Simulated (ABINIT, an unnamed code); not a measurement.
Rb3Sb (Fm-3m), treated twice.

It takes space group Fm-3m (No. 225, cubic). The conventional cell has a = 8.863 Å, b = 8.863 Å, c = 8.863 Å, α = 90.00°, β = 90.00°, γ = 90.00°. Nearest to Rb lie 8 Rb at 3.84 Å. Rb has 4 Sb at 3.84 Å and 4 Rb at 3.84 Å nearest. Sb has 8 Rb at 3.84 Å nearest. Farther neighbours are not listed.

```cif
data_structure
_symmetry_space_group_name_H-M 'P 1'
_symmetry_Int_Tables_number 1
_cell_length_a 6.2672
_cell_length_b 6.2672
_cell_length_c 6.2672
_cell_angle_alpha 60.000
_cell_angle_beta 60.000
_cell_angle_gamma 60.000
_cell_volume 174.06
loop_
_atom_site_label
_atom_site_type_symbol
_atom_site_fract_x
_atom_site_fract_y
_atom_site_fract_z
_atom_site_occupancy
Rb1 Rb 0.00000 0.00000 0.00000 1
Rb2 Rb 0.75000 0.75000 0.75000 1
Rb3 Rb 0.25000 0.25000 0.25000 1
Sb4 Sb 0.50000 0.50000 0.50000 1
```

The cell and positions are those that the Materials Project relaxed with its own functionals (PBE, PBE+U or r2SCAN), kept fixed. Spin-orbit coupling is left out unless a run names it.

The first (ABINIT, G0W0 on LDA, norm-conserving files, 2×2×2 mesh, 140 bands, screening to 114.3 eV, Godby-Needs plasmon pole) moved the gap on the mesh from 0.27 eV to 0.90 eV.

Q: What gap does the second give (ABINIT, G0W0 on LDA, norm-conserving files, 2×2×2 mesh, 140 bands, screening to 114.3 eV, Engel-Farid plasmon pole)?

0.93 eV, that is +0.04 eV from the first. These two treatments agree here; that need not hold for other pole counts or grids.

In the G0W0 run levels were corrected at 2 k points alone, so a gap called «on the mesh» is the least over those, and an edge elsewhere would be missed.

The 2×2×2 mesh is coarse for this cell, which bears on the long-range parts of exchange and screening.

Wall times in the study that this comes from, which may hold more runs than are used here (ABINIT, LDA, Rb3Sb, 4 atoms, cutoff 40 Ha), on shared hosts:

| run | k-mesh | bands | screening cutoff | frequencies | hardware | runs | wall time |
| --- | --- | --- | --- | --- | --- | --- | --- |
| SCF | 4×4×4 | – | – | – | 4 MPI ranks of Intel Xeon Platinum 8259CL at 2.50GHz (Skylake/Cascade Lake) | 1 | 80 s |
| states at fixed density | 2×2×2 | 337 | – | – | 3 MPI ranks of Intel Xeon Platinum 8259CL at 2.50GHz (Skylake/Cascade Lake) | 1 | 9 min |
| screening | 2×2×2 | 140 | 4.2 Ha | plasmon pole | 4 MPI ranks of Intel Xeon Platinum 8259CL at 2.50GHz (Skylake/Cascade Lake) | 1 | 49 s |
| G0W0 self-energy | 2×2×2 | 140 | 4.2 Ha | plasmon pole | 4 MPI ranks of Intel Xeon Platinum 8259CL at 2.50GHz (Skylake/Cascade Lake) | 2 | 21 to 30 s each |

Each time is that of one step. Some steps read the files of earlier runs, which need not all be listed here.

[Paths, hosts, dates, memory and timing lines, banners, echoed tables and standing remarks are left out of the program output.]

[Logs are printed without paths, hosts, clocks, repeated set-up lines and the standing remarks that a program may print on its own settings, such as how far it seeks lower states.]

[Runs of the session that timed out or met a known fault of the program may be left out.]

[Hosts, paths, dates, database ids (printed as entryN), source tags and the programs' standing remarks are cut or masked in the printed files.]

[G0W0 gaps are taken among the corrected bands and points alone; a level outside them can change the order at an edge.]

[Where the unnamed code stands beside ABINIT at settings called matched, ABINIT's density can come from a denser mesh and the files from another edition; pairs whose starting gaps differed by over 0.03 eV were left out, so agreement reads better than it is.]
